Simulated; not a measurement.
Records of electronic-structure calculations.

## Lattice dynamics of KI (Pm-3m)

It takes space group Pm-3m (No. 221, cubic). The conventional cell has a = 4.121 Å, b = 4.121 Å, c = 4.121 Å, α = 90.00°, β = 90.00°, γ = 90.00°. Nearest to K lie 8 I at 3.57 Å. Nearest to I lie 8 K at 3.57 Å. Farther neighbours and most contacts between anions are not listed.

| Property | Result |
| --- | --- |
| method | DFT LDA, scalar-relativistic, plane waves, PAW; PAW set soft_1 |
| program | unnamed code |
| settings of one run | cutoff 420 eV, 8×8×8 k-mesh, 4×4×4 q-mesh, fixed occupations, PAW set soft 1 |
| cost | 6 runs, 2.2 min in all on 4 threads of Intel Xeon Platinum 8488C (Sapphire Rapids), shared host (the runs of this entry) |
| notes | Spin-orbit coupling is left out, which can matter for the heavy elements here. The PAW files were made for PBE and serve the other functionals too. With the macroscopic field of the longitudinal modes the top of the zone-centre spectrum lies at 133 cm⁻¹, against 88 cm⁻¹ without it. These are harmonic frequencies at zero temperature: anharmonic shifts, linewidths and thermal expansion are left out. |
| space group after relaxation (within 0.01 Å) | Pm-3m |
| volume per atom | 35.0 Å³ |
| gap on the k-mesh | 3.32 eV |
| highest optical mode at the zone centre (no LO-TO term) | 88.1 cm⁻¹ |
| top of the zone-centre spectrum with the field | 133 cm⁻¹ |
| lowest optical zone-centre mode | 88.1 cm⁻¹ |
| mean high-frequency dielectric constant | 3.57 |
| mean static dielectric constant | 8.11 |
| largest Born charge (third of the trace) | 1.22 e |
| lowest mode on the q mesh (acoustic modes at Γ apart) | 24.1 cm⁻¹ |
| highest frequency on the path or at a solved wavevector | 138 cm⁻¹ |
| zero-point energy per atom | 14.1 meV |
| heat capacity at 300 K | 24.6 J/(mol atoms K) |
| vibrational entropy at 300 K | 52.2 J/(mol atoms K) |
| Debye temperature (second moment) | 149 K |
| imaginary modes on the 4×4×4 q mesh | none |

The structure is a minimum as far as tested: no mode is imaginary at the 10 irreducible wavevectors of the 4×4×4 mesh, and the softest away from the acoustic zeros lies at 24 cm⁻¹. Without the field, the optical modes at Γ form one degenerate level at 88 cm⁻¹.

[Hosts, paths, dates, database ids (printed as entryN), source tags and the programs' standing remarks are cut or masked in the printed files.]
